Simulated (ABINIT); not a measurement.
# B2O3 (Cmc2_1): G0W0 on several meshes in ABINIT, part 2 of 2

Wanted: mesh dependence and cost of G0W0 for B2O3 (Cmc2_1).

ABINIT 10.8.3; PBEsol and many-body steps on it, plane waves. Known limits of the many-body steps: not at the basis limit; coarse k mesh.

So far. Step 4 (3×3×2): The gap on the mesh goes from 8.55 eV to 11.11 eV, a correction of +2.55 eV. Step 5 (Empty states on the mesh, 3×3×4 mesh, 99 bands): On this mesh the gap is 8.555 eV.

## 7. 3×3×4

This step: G0W0 on PBEsol, plane waves, norm-conserving pseudopotentials.

Input file run.abi:

```
acell 3*1.0 Angstrom
rprim 
  3.908652957500 -2.309224812200 0.000000000000
  3.908652957500 2.309224812200 0.000000000000
  0.000000000000 0.000000000000 4.133428500000
ntypat 2
znucl 5 8
natom 10
typat 1 1 1 1 2 2 2 2 2 2
xred 
  0.324448730000 0.005559930000 0.432205470000
  0.675551270000 0.994440070000 0.932205470000
  0.005559930000 0.324448730000 0.932205470000
  0.994440070000 0.675551270000 0.432205470000
  0.245118930000 0.754881070000 0.499814370000
  0.754881070000 0.245118930000 0.999814370000
  0.660523020000 0.921122190000 0.581586350000
  0.339476980000 0.078877810000 0.081586350000
  0.921122190000 0.660523020000 0.081586350000
  0.078877810000 0.339476980000 0.581586350000
pp_dirpath "pseudos"
pseudos "B.upf, O.upf"
ecut 36
ngkpt 3 3 4
nshiftk 1
shiftk 0 0 0
kptopt 1
chksymbreak 0
istwfk *1
occopt 1
irdwfk 1
optdriver 4
nband 91
gwcalctyp 0
ecutsigx 36
symsigma 1
nkptgw 2
kptgw 
  0.0000000000 0.0000000000 0.5000000000
  0.0000000000 0.0000000000 0.0000000000
bdgw 
  23 26
  23 26
ecuteps 2.52
irdscr 1
ppmodel 1
indata_prefix "in"
outdata_prefix "out"
tmpdata_prefix "tmp"
```

Started as:

```console
> OMP_NUM_THREADS=1 mpirun -n 4 abinit run.abi > log
```

Numbers of over 12 decimals in the logs are rounded to 6 here.

The log of the run:

```text
.Version 10.8.3 of ABINIT. v10.8.2 released Aug 2026.

 Symmetries : space group Cm c 2_1 (# 36); Bravais oC (1-face-center ortho.)
[... echo of the input left out ...]
== DATASET  1 ==================================================================
-   mpi_nproc: 4, omp_nthreads: 1 (-1 if OMP is not activated)

--- !DatasetInfo
iteration_state: {dtset: 1, }
dimensions: {natom: 10, nkpt: 12, mband: 91, nsppol: 1, nspinor: 1, nspden: 1, mpw: 5220, }
cutoff_energies: {ecut:  36.0, pawecutdg:  -1.0, }
electrons: {nelect:   4.80000000E+01, charge:   0.00000000E+00, occopt:   1.00000000E+00, tsmear:   1.00000000E-02, }

 SIGMA: Calculation of the GW corrections

 Based on a program developped by R.W. Godby, V. Olevano, G. Onida, and L. Reining.
 Incorporated in ABINIT by V. Olevano, G.-M. Rignanese, and M. Torrent.
.Using double precision arithmetic ; gwpc =  8

[... cell and pseudopotentials left out ...]
--------------------------------------------------------------------------------

 ==== K-mesh for the wavefunctions ====
 Number of points in the irreducible wedge :    12
[... list of points left out ...]
 Together with  4 symmetry operations and time-reversal symmetry
 yields    36 points in the full Brillouin Zone.

 ==== Q-mesh for screening function ====
 Number of points in the irreducible wedge :    12
[... list of points left out ...]
 Together with  4 symmetry operations and time-reversal symmetry
 yields    36 points in the full Brillouin Zone.

 vcoul_init : cutoff-mode = AUXILIARY_FUNCTION
 q-points for optical limit:   1
     1)      0.000010    0.000020    0.000030
 setmesh: FFT mesh size selected  =    54x   54x   48
          total number of points  =       139968

 Number of electrons calculated from density =   48.0000; Expected =   48.0000
[...]
number of omega for Sigma on real axis              0
 max omega for Sigma on real axis  [eV]           0.00
 zcut for avoiding poles [eV]                     0.10

 EPSILON^-1 parameters (SCR file):
 dimension of the eps^-1 matrix on file             91
 dimension of the eps^-1 matrix used                91
 number of plane-waves for wavefunctions          5217
 number of bands                                    91
 number of q-points in IBZ                          12
 number of frequencies                               2
 number of real frequencies                          1
 number of imag frequencies                          1

 matrix elements of self-energy operator (all in [eV])

 Perturbative Calculation

--- !SelfEnergy_ee
iteration_state: {dtset: 1, }
kpoint     : [   0.000,    0.000,    0.500, ]
spin       : 1
KS_gap     :    8.934
QP_gap     :   12.243
Delta_QP_KS:    3.309
data: !SigmaeeData |
     Band     E0 <VxcDFT>   SigX SigC(E0)      Z dSigC/dE  Sig(E)    E-E0       E
       23   3.071 -20.366 -26.396   4.629   0.835  -0.198 -21.536  -1.170   1.900
       24   3.071 -20.365 -26.396   4.629   0.835  -0.198 -21.536  -1.170   1.900
       25  12.004 -13.974  -7.519  -3.980   0.864  -0.157 -11.835   2.139  14.143
[...]
--- !SelfEnergy_ee
iteration_state: {dtset: 1, }
kpoint     : [   0.000,    0.000,    0.000, ]
spin       : 1
KS_gap     :    8.796
QP_gap     :   11.333
Delta_QP_KS:    2.538
data: !SigmaeeData |
     Band     E0 <VxcDFT>   SigX SigC(E0)      Z dSigC/dE  Sig(E)    E-E0       E
[...]
25  11.626 -12.858  -7.538  -3.718   0.873  -0.146 -11.460   1.399  13.024
       26  12.200 -13.065  -6.801  -3.722   0.868  -0.153 -10.859   2.206  14.406

== END DATASET(S) ==============================================================
================================================================================

 -outvars: echo values of variables after computation  --------
           etotal      0.0000000000E+00
            nband          91
             nkpt          12
          spgroup          36
 [... the other variables as echoed above ...]

 Calculation completed.
```

It took 4.6 s on 4 MPI ranks of Arm Neoverse V2, shared host; peak memory 0.84 GiB.

This step gave:

```
G0W0 gap on the points computed              : 11.12 eV
starting gap on the mesh                     : 8.555 eV
k of the valence top                         : 0, 0, 0.5
k of the conduction bottom                   : 0, 0, 0
Z at the valence top                         : 0.835
Z at the conduction bottom                   : 0.873
least direct G0W0 gap on the computed points : 11.33 eV
```

Against G0W0 in ABINIT (3×3×2 mesh, 91 bands, screening to 68.6 eV, Godby-Needs plasmon pole), the gap moves by +0.015 eV.

## 8. The runs together

Times are wall times on 4 MPI ranks of Arm Neoverse V2, shared host, good to a factor of about two. A run's time includes the screening step that it read.

```csv
run,mesh,bands,screening cutoff (eV),DFT gap (eV),gap on the mesh (eV),direct (eV),ε∞ used,time
3×3×2,3×3×2,91,68.6,8.555,11.109,11.310,2.93,37 s
3×3×4,3×3×4,91,68.6,8.555,11.124,11.333,2.94,71 s
```

## 9. Outcome

| Property | Result |
| --- | --- |
| 3×3×2 | 11.109 eV |
| 3×3×4 | 11.124 eV |
| known limits | not at the basis limit; coarse k mesh |

**Reading.** 3×3×4: +0.015 eV against 3×3×2. Bands and cutoff are finite, so the gap is not at the basis limit. The miss can reach some tenths of an eV and take either sign; the mesh is an error of its own. In the G0W0 runs levels were corrected at 2 k points alone, so a gap called «on the mesh» is the least over those, and an edge elsewhere would be missed. The 3×3×2 mesh is coarse for this cell, which bears on the long-range parts of exchange and screening.

[Paths, hosts, dates, memory and timing lines, banners, echoed tables and standing remarks are left out of the program output.]

[Logs are printed without paths, hosts, clocks, repeated set-up lines and the standing remarks that a program may print on its own settings, such as how far it seeks lower states.]

[Runs of the session that timed out or met a known fault of the program may be left out.]

[Hosts, paths, dates, database ids (printed as entryN), source tags and the programs' standing remarks are cut or masked in the printed files.]

[G0W0 gaps are taken among the corrected bands and points alone; a level outside them can change the order at an edge.]

[Where the unnamed code stands beside ABINIT at settings called matched, ABINIT's density can come from a denser mesh and the files from another edition; pairs whose starting gaps differed by over 0.03 eV were left out, so agreement reads better than it is.]
